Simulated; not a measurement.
## BAs (F-43m): modes against biaxial strain in the (111) plane

Aim: how do the optical modes of BAs (F-43m) shift and split under this strain?

Calculated with an electronic-structure code; DFT PBE, scalar-relativistic, plane waves, PAW; PAW set soft_1.

Report form: the programs' logs are mostly left out.

## 1. The structure

It takes space group F-43m (No. 216, cubic). The conventional cell has a = 4.777 Å, b = 4.777 Å, c = 4.777 Å, α = 90.00°, β = 90.00°, γ = 90.00°. Nearest to B lie 4 As at 2.07 Å. As has 4 B at 2.07 Å nearest. Farther neighbours are not listed.

## 2. Relaxation

Harmonic phonons are second derivatives at a point where the forces vanish, and they are wanted at zero stress, so atoms and cell are relaxed first.

input.yaml

```yaml
crystal:
  lattice:
    - [0.0, 2.3885, 2.3885]
    - [2.3885, 0.0, 2.3885]
    - [2.3885, 2.3885, 0.0]
  atoms:
    - { symbol: B, position: [0.0, 0.0, 0.0] }
    - { symbol: As, position: [0.75, 0.75, 0.75] }
kpoints:
  mp_grid: { grid: [10, 10, 10] }
hamiltonian:
  xc: pbe
  pseudopotentials: { kind: paw, paw: { folder: soft_1 } }
scf:
  occupations: { method: gaussian, width: 0.02 }
output:
  forces: true
  stress: true
  eigenvalues: true
  write_density: true
  write_potential: true
  elf: true
  volumetric_format: npy
relax:
  adjacent_minimum: "off"
  f_tol: 0.005
  max_steps: 80
  cell: { stress_tol: 0.05 }
```

Command:

```sh
> dft run input.yaml --threads 4 --pin off --max-ram 10240MiB --backend cpu --events-out ev --progress --plain --runs-dir out
```

The job ended after 2 s (4 threads of Arm Neoverse V2, shared host; peak memory 0.32 GiB; 7.1 s of CPU time).

The steps of the relaxation:

```
step  energy less that of the first step (eV)  largest force component (eV/Å)  pressure (GPa)  volume (Å³)
   1                                   0.0000                          0.0000            2.77        27.25
   2                                  -0.0041                          0.0000            0.75        27.65
   3                                  -0.0044                          0.0000            0.02        27.80
  4*                                  -0.0047                          0.0000            0.04        27.80
```

Relaxation steps marked * repeat the geometry before them on a plane-wave basis chosen anew for their cell, so energy and pressure can jump there.

The run keeps the 24 symmetry operations that it works with, so distortions that break them were not tested.

```csv
"conventional cell, symmetrised",before,after,change
a (Å),4.777,4.809,+0.7 %
b (Å),4.777,4.809,+0.7 %
c (Å),4.777,4.809,+0.7 %
volume (Å³/atom),13.63,13.90,+2.0 %
```

Final coordinates:

```xyz
2
Lattice="0.0000 2.4044 2.4044 2.4044 0.0000 2.4044 2.4044 2.4044 0.0000" Properties=species:S:1:pos:R:3 pbc="T T T"
B     0.0000    0.0000    0.0000
As    3.6066    3.6066    3.6066
```

Numbers from this step:

```yaml
pressure: 0.03824 GPa
gap_on_the_k_mesh: 1.204 eV
volume_per_atom: 13.90 Å³
```

Electrostatic potential energy in the ac plane of a cell with a along [110], b along [-110] and c along [001] of the cube at fractional y = 0.500, with atoms of B and As within 0.2 Å of it. With pseudopotentials it is smooth inside the atoms' cores, unlike the true potential.

Values in eV, 7 rows by 16 columns, each cell a mean:
```
 -2  -1   8  12  12  10   2  -2  -2  -1   8  12  12  10   2  -2
 20   2  -1  10  11   5  -5  16  20   2  -1  10  11   5  -5  16
  3  -3   1  -7 -11   0  -2   0   3  -3   1  -7 -11   0  -2   0
  8   9  -2 -28 -30 -13   7   9   8   9  -2 -28 -30 -13   7   9
 13  12   9   1  -2   7  12  13  13  12   9   1  -2   7  12  13
 13  13  13  12  12  12  13  13  13  13  13  12  12  12  13  13
 11  12  12  13  13  13  12  11  11  12  12  13  13  13  12  11
```
Columns run along a (6.8 Å; values clipped at the 3rd and 97th percentile), rows up along c (4.8 Å), edges of the conventional cell, whose origin can differ from the input's. Atoms in or near the plane, at fractional coordinates: B at (0.75, 0.50), B at (0.25, 0.50), As at (0.50, 0.75), As at (0.00, 0.75).

ELF in the ac plane of a cell with a along [110], b along [-110] and c along [001] of the cube at fractional y = 0.500, with atoms of B and As within 0.2 Å of it. It is the smooth field of the valence electrons, not physical close to the nuclei.

Ten even steps from '_' (0.01) to '@' (0.86), each cell a mean:
```
**++==..____..==++****++::______::++**
==++++--....--++++====++==::__::==++==
..--**++----++**--....++**==--==**++..
..--##%%****%%##--__..**%%##**##%%++..
==**@@@@####@@@@**==++%%@@%%**%%@@%%++
**%%@@%%::::%%@@%%**##@@@@++..++@@@@##
==**##++____++##**==++##**::__::####++
..::==++--==++==::....--++==--==++--..
____::++****++::______..==******==..__
____..--====--..________::====--::____
______........____________......______
..________________....______________..
==--..________..--==--::__________::--
```
Columns run along a (6.8 Å), rows up along c (4.8 Å), edges of the conventional cell, whose origin can differ from the input's. Atoms in or near the plane, at fractional coordinates: B at (0.75, 0.50), B at (0.25, 0.50), As at (0.50, 0.75), As at (0.00, 0.75).

Valence density in the ac plane of a cell with a along [110], b along [-110] and c along [001] of the cube at fractional y = 0.500, with atoms of B and As within 0.2 Å of it. It is the smooth field of the valence electrons, not physical close to the nuclei.

Ten steps, logarithmic in the rise over the least value, from '_' (0 e/Å³) to '@' (29 e/Å³), each cell a mean:
```
::....________....::::..__________..::
++--..________..--++++::..______..::++
@@**::..____..::##@@%%==....__....==%%
@@##--::....::--##@@%%==::......::==@@
**==::::::::::::==**++--::::::::::--++
::::::::::::::::::::::::::::::::::::::
......::::::::..........::::..::::....
____....::::....________..::::::..____
______........__________........______
________....________________..________
______________________________________
______________________________________
______________________________________
```
Columns run along a (6.8 Å), rows up along c (4.8 Å), edges of the conventional cell, whose origin can differ from the input's. Atoms in or near the plane, at fractional coordinates: B at (0.75, 0.50), B at (0.25, 0.50), As at (0.50, 0.75), As at (0.00, 0.75).

In this step the volume went from 13.63 to 13.90 Å³/atom.

## 3. Tight relaxation

Phonons need small forces and stress, so the relaxation is finished with tight tolerances on 12×12×12 k points.

input.yaml

```yaml
crystal:
  lattice:
    - [0.0, 2.4044247869, 2.4044247869]
    - [2.4044247869, 0.0, 2.4044247869]
    - [2.4044247869, 2.4044247869, 0.0]
  atoms:
    - { symbol: B, position: [0.0, 0.0, 0.0] }
    - { symbol: As, position: [0.75, 0.75, 0.75] }
kpoints:
  mp_grid: { grid: [12, 12, 12] }
hamiltonian:
  xc: pbe
  pseudopotentials: { kind: paw, paw: { folder: soft_1 } }
scf:
  occupations: { method: fixed }
output:
  forces: true
  stress: true
  eigenvalues: true
relax:
  adjacent_minimum: "off"
  f_tol: 0.001
  max_steps: 60
  cell: { stress_tol: 0.01 }
```

It took 2.5 s on 4 threads; peak memory 0.33 GiB; 8.8 s of CPU time.

Little changed from the start: no atom moved by 0.005 Å and no cell edge by 0.1 %.

This step gave:

| Quantity | Value |
| --- | --- |
| pressure | -5.96e-5 GPa |
| gap on the k-mesh | 1.213 eV |

The forces vanish by symmetry and the pressure is 0.000 GPa, within the tolerances set. The cell now holds 13.90 Å³/atom.

## 4. Modes at rest

The modes at rest are the reference of the series, and the response to a field gives the dielectric tensor and the Born charges.

input.yaml, the sections that differ from step 3:

```yaml
crystal:
  lattice:
    - [0.0, 2.4046640114, 2.4046640114]
    - [2.4046640114, 0.0, 2.4046640114]
    - [2.4046640114, 2.4046640114, 0.0]
  atoms:
    - { symbol: B, position: [0.0, 0.0, 0.0] }
    - { symbol: As, position: [0.75, 0.75, 0.75] }
output:
  eigenvalues: true
phonons:
  method: dfpt
  dielectric: true
  rigid_motions: translations
# kpoints, hamiltonian, scf: as in step 3
# relax: removed
```

It took 19 s on 4 threads; peak memory 0.68 GiB.

This step gave:

- sum-rule residual before enforcement: 3.58e-5 eV/Å²
- miss of the charge sum rule: 1.21e-4 e
- estimated error of the dielectric tensor: 0.02818
- estimated error of the Born charges: 0.01546 e
- point group: -43m
- highest optical mode at the zone centre (no LO-TO term): 677.2 cm⁻¹
- lowest optical zone-centre mode: 677.2 cm⁻¹
- mean high-frequency dielectric constant: 9.859
- largest Born charge (third of the trace): -0.4413 e
- mean static dielectric constant: 9.938
- top of the zone-centre spectrum with the field: 679.9 cm⁻¹

Without the LO-TO term. Patterns of degenerate modes are one choice out of their space. The modes at Γ (shares of kinetic energy by element, %):

| mode | frequency (cm⁻¹) | symmetry | B % | As % |
| --- | --- | --- | --- | --- |
| 1 | 0.0 | acoustic | 13 | 87 |
| 2 | 0.0 | acoustic | 13 | 87 |
| 3 | 0.0 | acoustic | 13 | 87 |
| 4 | 677.2 | T2 | 87 | 13 |
| 5 | 677.2 | T2 | 87 | 13 |
| 6 | 677.2 | T2 | 87 | 13 |

Displacements in mode 4 (677.2 cm⁻¹), the largest set to 1:
```
B1   0.00  0.00  1.00
As2  0.00  0.00 -0.14
```

Optical modes at the zone centre, without and with the macroscopic field of the longitudinal modes; each column is sorted by frequency, so a row need not hold one and the same mode. Modes with and without the field, by row:

```csv
rank among optical modes,no field (cm⁻¹),"q along (1, 0, 0) (cm⁻¹)"
1,677.2,677.2
2,677.2,677.2
3,677.2,679.9
```

Born charge (rows field, columns displacement) (e), principal values of the symmetric part by kind of site:

| atom | atoms with these values | low | middle | high | mean |
| --- | --- | --- | --- | --- | --- |
| B1 | 1 | -0.4413 | -0.4413 | -0.4413 | -0.4413 |
| As2 | 1 | 0.4413 | 0.4413 | 0.4413 | 0.4413 |

In full for As2:

```
0.4413 0.0000 0.0000
0.0000 0.4413 0.0000
0.0000 0.0000 0.4413
```

High-frequency dielectric tensor:

```
9.86 0.00 0.00
0.00 9.86 0.00
0.00 0.00 9.86
```

Static dielectric tensor (ions relaxed, fixed cell):

```
9.94 0.00 0.00
0.00 9.94 0.00
0.00 0.00 9.94
```

Transverse modes. Infrared lines, with heights relative to the strongest:

| position (cm⁻¹) | label | relative intensity |
| --- | --- | --- |
| 677 | T2 | 100 |

Before it was imposed, the acoustic sum rule was missed by 3.6e-5 eV/Å² and the charge sum rule by 1.2e-4 e. Small misses are needed for a sound result but don't prove that mesh and cutoff are converged. The lowest optical mode is real, 677 cm⁻¹.

## 5. A member of the series: biaxial strain of +4 % in the (111) plane

The cell takes a biaxial strain of +4 % in the (111) plane. The strained lengths are held, while the rest of the cell and the atoms relax.

input.yaml

```yaml
crystal:
  lattice:
    - [-0.0737067341, 2.4271438377, 2.4271438377]
    - [2.4271438377, -0.0737067341, 2.4271438377]
    - [2.4271438377, 2.4271438377, -0.0737067341]
  atoms:
    - { symbol: B, position: [0.0008876587, 0.0008876587, 0.0008876587] }
    - { symbol: As, position: [0.7491123413, 0.7491123413, 0.7491123413] }
  conventional_axes: [[-1, 1, 0], [0, -1, 1], [1, 1, 1]]
kpoints:
  mp_grid: { grid: [12, 12, 12] }
hamiltonian:
  xc: pbe
  pseudopotentials: { kind: paw, paw: { folder: soft_1 } }
scf:
  occupations: { method: gaussian, width: 0.02 }
output:
  forces: true
  stress: true
  eigenvalues: true
relax:
  adjacent_minimum: "off"
  f_tol: 0.001
  max_steps: 60
  cell: { stress_tol: 0.01, fix: [a, b, gamma] }
```

Wall time 7.7 s (4 threads); peak memory 0.42 GiB.

The steps of the relaxation:

```csv
step,energy less that of the first step (eV),largest force component (eV/Å),pressure (GPa),volume (Å³)
1,0.0000,0.0261,-7.94,29.90
2,-0.0001,0.0117,-7.65,29.81
3,-0.0002,0.0015,-7.76,29.84
4,-0.0002,0.0000,-7.77,29.84
5*,-0.0002,0.0000,-7.77,29.84
```

Relaxation steps marked * repeat the geometry before them on a plane-wave basis chosen anew for their cell, so energy and pressure can jump there.

The run keeps the 6 symmetry operations that it works with, so distortions that break them were not tested.

| conventional cell, symmetrised | before | after | change |
| --- | --- | --- | --- |
| a (Å) | 3.537 | 3.537 | -0.0 % |
| b (Å) | 3.537 | 3.537 | -0.0 % |
| c (Å) | 8.280 | 8.265 | -0.2 % |
| volume (Å³/atom) | 14.95 | 14.92 | -0.2 % |

The relaxed structure:

```
B As
1.0
    -0.07659    2.42426    2.42426
     2.42426   -0.07659    2.42426
     2.42426    2.42426   -0.07659
B As
1 1
Direct
  0.00113 0.00113 0.00113
  0.74887 0.74887 0.74887
```

Numbers from this step:

| Quantity | Value |
| --- | --- |
| pressure | -7.774 GPa |
| gap on the k-mesh | 1.059 eV |
| volume per atom | 14.92 Å³ |

The largest force component left is 0.047 meV/Å.

## 6. Modes of this member: biaxial strain of +4 % in the (111) plane

The zone-centre modes follow for biaxial strain of +4 % in the (111) plane, with the response to a field.

input.yaml, the sections that differ from step 5:

```yaml
crystal:
  lattice:
    - [-0.0765922596, 2.4242583122, 2.4242583122]
    - [2.4242583122, -0.0765922596, 2.4242583122]
    - [2.4242583122, 2.4242583122, -0.0765922596]
  atoms:
    - { symbol: B, position: [0.0011278264, 0.0011278264, 0.0011278264] }
    - { symbol: As, position: [0.7488721736, 0.7488721736, 0.7488721736] }
scf:
  occupations: { method: fixed }
output:
  eigenvalues: true
phonons:
  method: dfpt
  dielectric: true
  rigid_motions: translations
# kpoints, hamiltonian: as in step 5
# relax: removed
```

Elapsed: 26 s, on 4 threads; peak memory 0.92 GiB.

This step gave:

```
sum-rule residual before enforcement                    : 1.69e-4 eV/Å²
miss of the charge sum rule                             : 0.003200 e
estimated error of the dielectric tensor                : 0.03797
estimated error of the Born charges                     : 0.01774 e
point group                                             : 3m
highest optical mode at the zone centre (no LO-TO term) : 664.7 cm⁻¹
lowest optical zone-centre mode                         : 612.0 cm⁻¹
mean high-frequency dielectric constant                 : 10.35
largest Born charge (third of the trace)                : -0.226 e
mean static dielectric constant                         : 10.37
top of the zone-centre spectrum with the field          : 665.1 cm⁻¹
```

Without the LO-TO term. Patterns of degenerate modes are one choice out of their space. The modes at Γ (shares of kinetic energy by element, %):

```
mode  frequency (cm⁻¹)  symmetry  B %  As %
   1               0.0  acoustic   13    87
   2               0.0  acoustic   13    87
   3               0.0  acoustic   13    87
   4             612.0         E   87    13
   5             612.0         E   87    13
   6             664.7        A1   87    13
```

Displacements in mode 4 (612.0 cm⁻¹), the largest set to 1:
```
B1  -0.54  1.00 -0.46
As2  0.08 -0.14  0.07
```

Displacements in mode 6 (664.7 cm⁻¹), the largest set to 1:
```
B1   1.00  1.00  1.00
As2 -0.14 -0.14 -0.14
```

Transverse modes. Lines of the infrared spectrum (strongest = 100):

| position (cm⁻¹) | label | relative intensity |
| --- | --- | --- |
| 612 | E | 68 |
| 665 | A1 | 100 |

Without the LO-TO term the lowest optical mode is real, 612 cm⁻¹, and the highest lies at 664.7 cm⁻¹.

The log warns of the k mesh: “the force constants stand on the 12×12×12 k-mesh, whose period is 13.82 times the interband length at k = (0.0000, 0.0000, 0.0000), direct gap 2.807 eV, under 14: take them and everything formed from them as unconverged”. So the frequencies of this run count as unconverged too.

## 7. Relaxation of a member: biaxial strain of -4 % in the (111) plane

The cell takes a biaxial strain of -4 % in the (111) plane. The strained lengths are held, while the rest of the cell and the atoms relax.

input.yaml

```yaml
crystal:
  lattice:
    - [0.0751335448, 2.3836109958, 2.3836109958]
    - [2.3836109958, 0.0751335448, 2.3836109958]
    - [2.3836109958, 2.3836109958, 0.0751335448]
  atoms:
    - { symbol: B, position: [-0.0011838004, -0.0011838004, -0.0011838004] }
    - { symbol: As, position: [0.7511838004, 0.7511838004, 0.7511838004] }
  conventional_axes: [[-1, 1, 0], [0, -1, 1], [1, 1, 1]]
kpoints:
  mp_grid: { grid: [12, 12, 12] }
hamiltonian:
  xc: pbe
  pseudopotentials: { kind: paw, paw: { folder: soft_1 } }
scf:
  occupations: { method: gaussian, width: 0.02 }
output:
  forces: true
  stress: true
  eigenvalues: true
relax:
  adjacent_minimum: "off"
  f_tol: 0.001
  max_steps: 60
  cell: { stress_tol: 0.01, fix: [a, b, gamma] }
```

Elapsed: 7.4 s, on 4 threads; peak memory 0.4 GiB.

(Part 1 of 2 ends here.)

[Logs are printed without paths, hosts, clocks, repeated set-up lines and the standing remarks that a program may print on its own settings, such as how far it seeks lower states.]

[Hosts, paths, dates, database ids (printed as entryN), source tags and the programs' standing remarks are cut or masked in the printed files.]
